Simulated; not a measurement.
# The self-interstitial Si_i (8-fold void) in SiO2 (P3_221) at charge 0, part 2 of 2

How does the lattice of SiO2 (P3_221) respond to Si_i (8-fold void) at charge 0, and which states lie at the filling edge? The model is a cell of 72 host atoms with 1 Si put in.

Plane-wave PAW DFT, PBEsol, HSE06 and PBE0; relaxation and single points of a defect supercell.

So far: Starting point; Relaxing the atoms, PBEsol.

## (3) Relaxing the atoms, HSE06

Level of this step: plane-wave PAW DFT, HSE06; relaxation of all atoms of a supercell; PAW set soft_1.

A change of functional changes the forces, most of all where a carrier localises, so the structure is relaxed again under HSE06.

The sampling is now the zone centre alone.

q0.hrelax/input.yaml reads:

```yaml
crystal:
  checkpoint: "../q0.relax.run"
  host: checkpoint
basis:
  ecutwfc: 420
  xc_grid: 2
hamiltonian:
  xc: hse06
  pseudopotentials: { kind: paw, paw: { folder: soft_1 } }
kpoints:
  mp_grid: { grid: [1, 1, 1] }
scf:
  occupations: { method: fixed }
  max_iter: 100
output:
  forces: true
  charged_corrections:
    epsilon: [2.49, 2.49, 2.52]
    static_epsilon: [4.63, 4.63, 4.85]
    defect_position: [1.0, 0.17373, 0.416667]
relax:
  f_tol: 0.03
  max_steps: 40
  escape_saddle: false
checkpoint:
  read: "../q0.relax.run"
  write: "../q0.hrelax.run"
  compress: false
  write_wavefunctions: true
  write_every: 100000
```

Command:

```bash
$ dft run input.yaml --threads 8 --pin off --max-ram 18841MiB --backend cpu --events-out ev --progress --plain --runs-dir out
```

Numbers of over 12 decimals in the logs are rounded to 6 here.

Log:

```text
[...]
Warning: checkpoint.read: hamiltonian.xc differs: saved pbesol, current hse06; the SCF iterates under this deck's functional from the saved state
crystal.checkpoint: the structure is that of <dir>, a `relax` run, at its step 11: its result, under pbesol at a charge of 0 e; 73 atoms read, 0 with a starting moment; this deck's functional is hse06; crystal.structure_sha256 for this input is
exact exchange: scf.exx.singularity resolves to wigner_seitz, which cuts the screened interaction at the faces of the exchange supercell's Wigner-Seitz cell, so that each pair interacts once, at the shortest of its separations (the periodic images that this [...]
[...]
davidson cushion auto → on  (no smearing: the cushion is to keep the highest requested band from converging to the state above it; pin scf.eigensolver.cushion to override)
Crystal: 73 atoms, lattice volume = 923.038 Å³
Basis set: ecut = 420 eV, 18049 PW (Γ), exchange–correlation on 144×144×150 points (8 copies of the dense FFT grid, shifted against one another)
Bands: 267, of which v1, the nominal top of the filled ones, is band 194 counted from 1 (193 counted from 0)
Symmetry: 1 space group operations
[...]
k-points: 1
[...]
iter 1 solved again at ethr=2.57e-4 eV; its pass at ethr=1.00e-1 eV (dr2=9.96e-1 eV) is discarded
[...]
SCF iter   9: F=-43207.730912 eV  HF=-43207.730912 eV  |F-HF|=6.84e-9  |Δ(HF+E_count)|=   1.84e-8  Δρ=1.40e-6  dr2=8.39e-9  ethr=3.69e-11  ⟨swp⟩=4.0  Hψ=699  notcnv=0
SCF 1 converged in 9 iterations: F = -43207.730912 eV  dr2 = 8.39e-9
[...]
Exchange kernel: α = 0.2500, screened, ω = 0.2079 Å⁻¹, Wigner–Seitz truncation, v(0) = 894.8054 eV·Å³, q-mesh 1×1×1, nearest image of the exchange supercell L = 9.90 Å, pair-density grid 45×45×54, without the augmentation charges, whose exchange is taken in [...]
Frozen-core exchange: fock
[...]
SCF iter   6: F=-43215.876160 eV  HF=-43215.876187 eV  |F-HF|=2.68e-5  |Δ(HF+E_count)|=   1.38e-4  Δρ=6.18e-5  dr2=4.58e-5  ethr=8.28e-8  ⟨swp⟩=4.0  Hψ=821  notcnv=0
SCF 2 stopped early in 6 iterations: F = -43215.876160 eV  dr2 = 4.58e-5
  Residual-converged pass: ⟨swp⟩=5.0  Hψ=856  notcnv=0  max |occ|·‖R‖ = 5.4e-6 eV (tolerance 6.7e-6 eV)  dr2=4.73e-5  dr2_onsite=1.14e-6  max |Δocc| = 0.0e0
hybrid outer 1: dexx = +1.425e-1 eV, tail = 2.13e-4 eV
SCF iter   1: F=—  HF=-43215.875065 eV  |F-HF|=—  |Δ(HF+E_count)|=         —  Δρ=3.85e-5  dr2=9.45e-6  ethr=2.74e-7  ⟨swp⟩=7.0  Hψ=659  notcnv=0
[...]
SCF iter   4: F=-43215.875068 eV  HF=-43215.875068 eV  |F-HF|=2.76e-9  |Δ(HF+E_count)|=   3.18e-7  Δρ=2.99e-6  dr2=2.91e-8  ethr=1.94e-10  ⟨swp⟩=4.0  Hψ=803  notcnv=0
SCF 3 converged in 4 iterations: F = -43215.875068 eV  dr2 = 2.91e-8
[...]
hybrid outer 2: dexx = +3.806e-6 eV, tail = 8.94e-8 eV, Δε = 1.37e-3 eV (about 3.04e-5 eV left of the loop's levels), ΔF = 2.58e-3 eV/Å (tail 5.25e-4)
relax step   1: F+E_penalty+E_count = -43215.87506856 eV  Δ(F+E_penalty+E_count) = +0.000e0 eV  max|allowed force component| = 3.493e-1 eV/Å  Δτ_max = 0.0000 Å  (19 SCF iters, accepted)
[...]
relax step   2: F+E_penalty+E_count = -43215.94678804 eV  Δ(F+E_penalty+E_count) = -7.172e-2 eV  max|allowed force component| = 2.272e-1 eV/Å  Δτ_max = 0.0152 Å  (8 SCF iters, dr2 threshold 7.62e-6 eV, accepted)
relax step   3: F+E_penalty+E_count = -43215.36021273 eV  Δ(F+E_penalty+E_count) = +5.866e-1 eV  max|allowed force component| = 2.306e0 eV/Å  Δτ_max = 0.2000 Å  (13 SCF iters, dr2 threshold 3.23e-6 eV, rejected (line search))
relax step   4: F+E_penalty+E_count = -43215.99411323 eV  Δ(F+E_penalty+E_count) = -4.733e-2 eV  max|allowed force component| = 5.326e-1 eV/Å  Δτ_max = 0.0892 Å  (15 SCF iters, accepted)
relax step   5: F+E_penalty+E_count = -43215.94911027 eV  Δ(F+E_penalty+E_count) = +4.500e-2 eV  max|allowed force component| = 9.161e-1 eV/Å  Δτ_max = 0.1000 Å  (12 SCF iters, dr2 threshold 1.00e-4 eV, rejected (line search))
relax step   6: F+E_penalty+E_count = -43216.07710773 eV  Δ(F+E_penalty+E_count) = -8.299e-2 eV  max|allowed force component| = 9.480e-2 eV/Å  Δτ_max = 0.0500 Å  (15 SCF iters, accepted)
relax step   7: F+E_penalty+E_count = -43216.08512470 eV  Δ(F+E_penalty+E_count) = -8.017e-3 eV  max|allowed force component| = 5.024e-2 eV/Å  Δτ_max = 0.0500 Å  (14 SCF iters, accepted)
relax step   8: F+E_penalty+E_count = -43216.08505909 eV  Δ(F+E_penalty+E_count) = +6.561e-5 eV  max|allowed force component| = 7.333e-2 eV/Å  Δτ_max = 0.0306 Å  (14 SCF iters, rejected (line search))
[...]
relax step   9: F+E_penalty+E_count = -43216.08674100 eV  Δ(F+E_penalty+E_count) = -1.616e-3 eV  max|allowed force component| = 2.608e-2 eV/Å  Δτ_max = 0.0153 Å  (11 SCF iters, accepted)
hybrid SCF converged: 2 outer / 11 inner (+0 warm-up), last move |dexx| = 2.83e-6 eV, tail = 6.33e-8 eV
Stability not checked: this state was not tested for a lower state beside it, because the functional holds exact exchange (a hybrid, or Hartree-Fock), whose exchange loop this test does not read (fock_operator; see scf.lower_state_search)
Free energy (F): -43216.086741 eV
[...]
Internal energy: -43216.086741 eV  (E = F + TS)
E sigma→0 (E₀):  -43216.086741 eV
Fermi energy:    4.828960 eV
[...]
--- Forces (eV/Å), atoms counted from 1 ---
  atom   1  Si    -0.00941978     0.00716346    -0.00250867
  atom   2  Si     0.01004927    -0.00119623    -0.00372292
  [... 1 atom left out ...]
  atom   4  O      0.00537932     0.00163968    -0.01349313
  [... 2 atoms left out ...]
  atom   7  O      0.00467595    -0.00003069     0.00703265
  [... 2 atoms left out ...]
  atom  10  Si    -0.00374681     0.01347115     0.00172687
  atom  11  Si     0.02608713     0.00362241     0.01034328
  [... 3 atoms left out ...]
  atom  15  O      0.01057730    -0.00446691    -0.00483154
  [... 23 atoms left out ...]
  atom  39  Si    -0.01655544    -0.02097712    -0.00876590
  [... 5 atoms left out ...]
  atom  45  O      0.00071639    -0.00854525     0.00776299
  [... 7 atoms left out ...]
  atom  53  O     -0.00542925     0.00035864     0.01351134
  [... 5 atoms left out ...]
  atom  59  O      0.00086223    -0.00725268    -0.00509375
  [... 13 atoms left out ...]
  atom  73  Si    -0.00574274     0.00760700    -0.00208791
  max |Σ_I F_I| component: 4.75e-4 eV/Å
--- Band table (eV) ---
[...]
guard bands above this table: 25 of the run's 267 bands. The solve was not asked for them (output.publish_guard_bands: true or output.eigenvalues: true publishes all)
--- Relaxed structure (9 steps of the walk, 6 accepted, 0 SCFs on fresh bases) ---
  F+E_penalty+E_count = -43216.08674100 eV   max|allowed force component| = 2.608e-2 eV/Å
  atoms:
    - { symbol: Si, position: [-0.012549, 0.232363, 0.154948] }
    - { symbol: Si, position: [0.258580, 0.264089, -0.002195] }
    [... 1 atom left out ...]
    - { symbol: O, position: [0.075760, 0.345528, 0.282744] }
    [... 2 atoms left out ...]
    - { symbol: O, position: [0.225023, 0.117897, 0.404391] }
    [... 2 atoms left out ...]
    - { symbol: Si, position: [0.013689, 0.245440, 0.678149] }
    - { symbol: Si, position: [0.252819, 0.261852, 0.496561] }
    [... 3 atoms left out ...]
    - { symbol: O, position: [0.164153, 0.237426, 0.635204] }
    [... 23 atoms left out ...]
    - { symbol: Si, position: [0.748358, 0.009624, 0.336470] }
    [... 5 atoms left out ...]
    - { symbol: O, position: [0.836944, 0.073842, 0.197807] }
    [... 7 atoms left out ...]
    - { symbol: O, position: [0.925328, 0.270177, 0.550327] }
    [... 5 atoms left out ...]
    - { symbol: O, position: [0.776095, 0.893540, 0.428779] }
    [... 13 atoms left out ...]
    - { symbol: Si, position: [0.000590, 0.199427, 0.416535] }
```

It took 5.4 min on 8 threads of Arm Neoverse V2, shared host; peak memory 2.2 GiB; 41 min of CPU time.

Step by step:

```csv
step,energy less that of the first step (eV),largest force component (eV/Å)
1,0.0000,0.3493
2,-0.0717,0.2272
3,0.5149,2.3061
4,-0.1190,0.5326
5,-0.0740,0.9161
6,-0.2020,0.0948
7,-0.2101,0.0502
8,-0.2100,0.0733
9,-0.2117,0.0261
```

Relaxation steps 3, 5, 8 were tried and not accepted.

The atoms that moved most (Å):

```csv
atom,dx,dy,dz,length
O7,0.046,-0.092,0.116,0.155
O23,0.046,-0.100,-0.103,0.151
O59,0.055,-0.083,-0.113,0.151
O61,0.062,-0.087,0.102,0.148
O25,0.041,-0.099,0.076,0.131
O41,0.062,-0.085,-0.076,0.130
O5,0.047,-0.075,-0.064,0.109
O43,0.036,-0.078,0.061,0.105
```

The largest force component ends at 0.0261 eV/Å, within the tolerance of 0.03 eV/Å. The energy fell by 0.21 eV.

Neighbours of Si73 at the end:

```csv
atom,distance (Å)
O53,1.920
O4,1.920
Si11,2.414
Si39,2.414
O59,2.719
O7,2.719
O15,2.796
O45,2.797
```

## (4) Levels and charges at this geometry

This run also reports how far each state near the gap is spread.

q0.hyb/input.yaml reads:

```yaml
crystal:
  checkpoint: "../q0.hrelax.run"
  host: checkpoint
basis:
  ecutwfc: 420
  xc_grid: 2
hamiltonian:
  xc: hse06
  pseudopotentials: { kind: paw, paw: { folder: soft_1 } }
kpoints:
  mp_grid: { grid: [1, 1, 1] }
scf:
  occupations: { method: fermi_dirac, width: 0.01 }
  max_iter: 100
output:
  forces: true
  charged_corrections:
    epsilon: [2.49, 2.49, 2.52]
    static_epsilon: [4.63, 4.63, 4.85]
    defect_position: [1.0, 0.17373, 0.416667]
  eigenvalues: true
  eigenstates: { localisation: true }
  populations: true
checkpoint:
  read: "../q0.hrelax.run"
  write: "../q0.hyb.run"
  compress: false
  write_wavefunctions: false
  write_every: 100000
```

Log:

```text
[...]
Warning: checkpoint.read: where the exact-exchange loop starts from the saved orbitals it accepts no state on its first cycle, because this run fills its levels by another recipe than the state's run did (scf.occupations, or the total moment that [...]
[...]
Crystal: 73 atoms, lattice volume = 923.038 Å³
Basis set: ecut = 420 eV, 18049 PW (Γ), exchange–correlation on 144×144×150 points (8 copies of the dense FFT grid, shifted against one another)
Bands: 267, of which v1, the nominal top of the filled ones, is band 194 counted from 1 (193 counted from 0)
Symmetry: 1 space group operations
[...]
k-points: 1
[...]
Stability of the state it starts from, as read at its close in the unpolarized treatment: not read, because the functional holds exact exchange (a hybrid, or Hartree-Fock), whose exchange loop this test does not read (fock_operator)
[...]
Frozen-core exchange: fock
[...]
atom  15  O      0.01080649    -0.00455489    -0.00482941
  [... 23 atoms left out ...]
  atom  39  Si    -0.01648062    -0.02100995    -0.00871096
  [... 5 atoms left out ...]
  atom  45  O      0.00063491    -0.00867998     0.00782068
  [... 7 atoms left out ...]
  atom  53  O     -0.00529884     0.00025090     0.01360066
  [... 5 atoms left out ...]
  atom  59  O      0.00093008    -0.00755963    -0.00555064
  [... 13 atoms left out ...]
  atom  73  Si    -0.00569134     0.00747407    -0.00202438
  max |Σ_I F_I| component: 4.14e-4 eV/Å
--- Band table (eV) ---
[...]
--- Löwdin populations: 73 sites ---
  site symbol       q [e]
     0     Si      2.2288
     1     Si      2.2000
  [... 1 atom left out ...]
     3      O      6.7179
[...]
6      O      6.7988
[...]
9     Si      2.2288
    10     Si      2.4407
[...]
14      O      6.7771
[...]
38     Si      2.4406
  [... 5 atoms left out ...]
    44      O      6.7770
  [... 7 atoms left out ...]
    52      O      6.7179
  [... 5 atoms left out ...]
    58      O      6.7988
  [... 13 atoms left out ...]
    72     Si      3.5321
  spilling = 0.013917 (of n_electrons = 388.000000)
[key lines of the parts left out:]
Free energy (F): -43216.086741 eV
Fermi energy:    6.793877 eV
```

Run time: 35 s. Hardware: 8 threads; peak memory 2.3 GiB.

States next to the filling edge at the first k-point, on the run's own zero (eigenstates.tsv). The participation number counts the atoms that a state is spread over, of 73; bands count from 0.

```csv
spin,band,energy (eV),occupation,participation,largest share on,share
both,188,1.242,2.00,11.8,O58,0.18
both,189,1.321,2.00,21.7,O17,0.12
both,190,1.460,2.00,9.9,O17,0.20
both,191,1.544,2.00,9.1,O58,0.21
both,192,2.666,2.00,6.5,Si73,0.33
both,193,4.829,2.00,5.6,Si73,0.38
both,194,8.759,0.00,9.1,Si73,0.30
both,195,9.288,0.00,32.4,Si73,0.14
both,196,9.567,0.00,7.1,Si73,0.34
both,197,11.018,0.00,44.2,Si73,0.06
both,198,11.105,0.00,49.3,Si73,0.04
```

Under HSE06 at the zone centre alone, the highest filled state is spread over 6 of 73 atoms, and the lowest empty one, 3.93 eV above it, is spread over 9 of 73 atoms.

Löwdin populations of the atoms near the centre, and their excess over far atoms of the same element, which can also hold differences between inequivalent host sites (the log counts sites from 0):

```csv
atom,distance from the centre (Å),electrons,excess
Si73,0.25,3.532,1.327
O53,2.07,6.718,-0.070
O4,2.07,6.718,-0.070
Si39,2.36,2.441,0.236
Si11,2.37,2.441,0.236
O59,2.54,6.799,0.011
O7,2.55,6.799,0.011
O45,2.77,6.777,-0.011
```

## (5) Single point on the relaxed structure

The energy is taken again at one point at (¼, ¼, ¼), on the same structure.

The sampling is now one point at (¼, ¼, ¼).

q0.hybq/input.yaml, as its differences from q0.hyb/input.yaml of step 4:

```diff
@@ -10,3 +10,3 @@
 kpoints:
-  mp_grid: { grid: [1, 1, 1] }
+  mp_grid: { grid: [1, 1, 1], shift: [0.25, 0.25, 0.25] }
 scf:
@@ -21,7 +21,5 @@
   eigenvalues: true
-  eigenstates: { localisation: true }
-  populations: true
 checkpoint:
   read: "../q0.hrelax.run"
-  write: "../q0.hyb.run"
+  write: "../q0.hybq.run"
   compress: false
```

Log:

```text
[...]
Warning: kpoints.mp_grid.shift: disabling space-group detection — at a shift other than 0 and half a step a hybrid functional's run that is held to the crystal's symmetry can end above its lowest state, and by default nothing tells of it, so the full k-mesh [...]
[...]
Crystal: 73 atoms, lattice volume = 923.038 Å³
Basis set: ecut = 420 eV, 18049 PW (Γ), exchange–correlation on 144×144×150 points (8 copies of the dense FFT grid, shifted against one another)
Bands: 267, of which v1, the nominal top of the filled ones, is band 194 counted from 1 (193 counted from 0)
Symmetry: 1 space group operations
k-points: 1
[...]
SCF iter   5: F=-43207.406010 eV  HF=-43207.406086 eV  |F-HF|=7.54e-5  |Δ(HF+E_count)|=   6.92e-4  Δρ=1.46e-4  dr2=1.42e-4  ethr=3.41e-8  ⟨swp⟩=5.0  Hψ=1217  notcnv=0  defer=4
SCF 1 stopped early in 5 iterations: F = -43207.406010 eV  dr2 = 1.42e-4
[...]
Frozen-core exchange: fock
[...]
Internal energy: -43216.119778 eV  (E = F + TS)
E sigma→0 (E₀):  -43216.119778 eV
Fermi energy:    6.821746 eV
[...]
--- Forces (eV/Å), atoms counted from 1 ---
  atom   1  Si    -0.00137952     0.01891200    -0.00227540
  atom   2  Si     0.01555139     0.00238546    -0.00602600
  [... 1 atom left out ...]
  atom   4  O      0.00401383     0.00394018    -0.02714314
  [... 2 atoms left out ...]
  atom   7  O      0.01825664     0.01034749    -0.00075785
  [... 2 atoms left out ...]
  atom  10  Si    -0.00507165     0.01508497    -0.00028470
  atom  11  Si     0.02865381    -0.00896906     0.00247969
  [... 3 atoms left out ...]
  atom  15  O      0.01687834     0.00995556    -0.00626690
  [... 23 atoms left out ...]
  atom  39  Si     0.00222235    -0.03907632    -0.00234286
  [... 5 atoms left out ...]
  atom  45  O     -0.02609884    -0.01717313     0.03183884
  [... 7 atoms left out ...]
  atom  53  O     -0.01697456     0.00468040     0.01279573
  [... 5 atoms left out ...]
  atom  59  O     -0.02369570    -0.00214064    -0.00961623
  [... 13 atoms left out ...]
  atom  73  Si     0.01921451    -0.02003640     0.00093776
  max |Σ_I F_I| component: 5.79e-4 eV/Å
--- Band table (eV) ---
[...]
[key lines of the parts left out:]
Free energy (F): -43216.119778 eV
```

The job ended after 2.2 min (8 threads; peak memory 2.8 GiB).

Under HSE06 at one point at (¼, ¼, ¼) the largest force component on this structure is 0.04 eV/Å. Filled and empty levels lie 4.00 eV apart.

## (6) Single point on the relaxed structure, PBE0

PBE0 on the same structure is run to see how far the result rests on the functional; the sampling changes too, to the zone centre alone, so differences hold both changes.

The sampling is now the zone centre alone.

q0.hyb2/input.yaml, as its differences from q0.hybq/input.yaml of step 5:

```diff
@@ -7,6 +7,6 @@
 hamiltonian:
-  xc: hse06
+  xc: pbe0
   pseudopotentials: { kind: paw, paw: { folder: soft_1 } }
 kpoints:
-  mp_grid: { grid: [1, 1, 1], shift: [0.25, 0.25, 0.25] }
+  mp_grid: { grid: [1, 1, 1] }
 scf:
@@ -23,3 +23,3 @@
   read: "../q0.hrelax.run"
-  write: "../q0.hybq.run"
+  write: "../q0.hyb2.run"
   compress: false
```

Log:

```text
[...]
Warning: checkpoint.read: hamiltonian.xc differs: saved hse06, current pbe0; the SCF iterates under this deck's functional from the saved state
[...]
Crystal: 73 atoms, lattice volume = 923.038 Å³
Basis set: ecut = 420 eV, 18049 PW (Γ), exchange–correlation on 144×144×150 points (8 copies of the dense FFT grid, shifted against one another)
Bands: 267, of which v1, the nominal top of the filled ones, is band 194 counted from 1 (193 counted from 0)
Symmetry: 1 space group operations
[...]
k-points: 1
[...]
Frozen-core exchange: fock
[...]
SCF iter   1: F=—  HF=-43224.697715 eV  |F-HF|=—  |Δ(HF+E_count)|=         —  Δρ=4.72e-4  dr2=9.65e-4  ethr=1.59e-8  ⟨swp⟩=17.0  Hψ=1736  notcnv=0
eigensolver tolerance schedule calibrated: the retry pair's looser diagonalisation under-reported the residual by θ = 0.93 (0.14/decade); [...]
[...]
Internal energy: -43224.705637 eV  (E = F + TS)
E sigma→0 (E₀):  -43224.705637 eV
Fermi energy:    6.779932 eV
[...]
--- Forces (eV/Å), atoms counted from 1 ---
  atom   1  Si    -0.01036402     0.00429865    -0.01113344
  atom   2  Si     0.01049092    -0.00096510    -0.00466528
  [... 1 atom left out ...]
  atom   4  O      0.00849612     0.00041838    -0.01432370
  [... 2 atoms left out ...]
  atom   7  O      0.00958936    -0.00331692     0.00447078
  [... 2 atoms left out ...]
  atom  10  Si    -0.00079052     0.01283015     0.01030017
  atom  11  Si     0.02979438     0.00437266     0.00871167
  [... 3 atoms left out ...]
  atom  15  O      0.00195003    -0.00246141    -0.00736578
  [... 23 atoms left out ...]
  atom  39  Si    -0.01907526    -0.02382700    -0.00707364
  [... 5 atoms left out ...]
  atom  45  O      0.00324601     0.00002990     0.01037953
  [... 7 atoms left out ...]
  atom  53  O     -0.00594013    -0.00286408     0.01432901
  [... 5 atoms left out ...]
  atom  59  O      0.00130928    -0.01307633    -0.00250472
  [... 13 atoms left out ...]
  atom  73  Si    -0.00501548     0.00630294    -0.00203733
  max |Σ_I F_I| component: 3.96e-4 eV/Å
--- Band table (eV) ---
[...]
[key lines of the parts left out:]
Free energy (F): -43224.705637 eV
```

Elapsed: 42 s, on 8 threads; peak memory 2.3 GiB; 5.2 min of CPU time.

Under PBE0 at the zone centre alone the largest force component on this structure is 0.03 eV/Å. Filled and empty levels lie 4.69 eV apart, against 3.93 eV under HSE06 at the same k-points.

## (7) What came out

```yaml
charge: 0
total_moment: none, the run has no spin polarisation
energy_gained_in_the_first_finished_relaxation_of_this_state_as_set_up: 6.49 eV, from the start as set up
largest_displacement_from_the_places_given_at_the_start_hse06: 0.43 Å, counted against the far atoms
neighbours_of_si73_hse06: O 1.92, O 1.92, Si 2.41, Si 2.41, O 2.72, O 2.72 Å
highest_filled_state_at_the_first_k_point: spread over 6 of 73 atoms
lowest_empty_state_at_the_first_k_point: 3.93 eV above it, spread over 9 of 73 atoms
```

What this shows: At charge 0 the cell relaxes by 6.49 eV from its start (a figure that depends in part on that start) in its first finished relaxation; after the last one (HSE06) atoms stand up to 0.43 Å from the places given at the start; at the first k-point the highest filled state is spread over 6 of 73 atoms and the lowest empty one lies 3.93 eV above it. The energy fell by 6.488 eV from the randomly displaced start; against the sites as typed, O15 ends farthest off, by 0.44 Å, once the mean shift is taken out. Under HSE06, first to last step the energy falls by 0.212 eV; the largest move, 0.15 Å, is that of O7. Limits: sampling at the zone centre alone can move energies of charged and open-shell states by tenths of an eV or more in cells of this size; the structures are those of HSE06.

[Logs are printed without paths, hosts, clocks, repeated set-up lines and the standing remarks that a program may print on its own settings, such as how far it seeks lower states.]

[Hosts, paths, dates, database ids (printed as entryN), source tags and the programs' standing remarks are cut or masked in the printed files.]

[A defect's name tells the site on which it was built; relaxed atoms can leave that site.]

[For some hosts the program warned that the k-mesh of the response run may be too coarse for force constants and the static dielectric constant; such warnings are not shown here.]
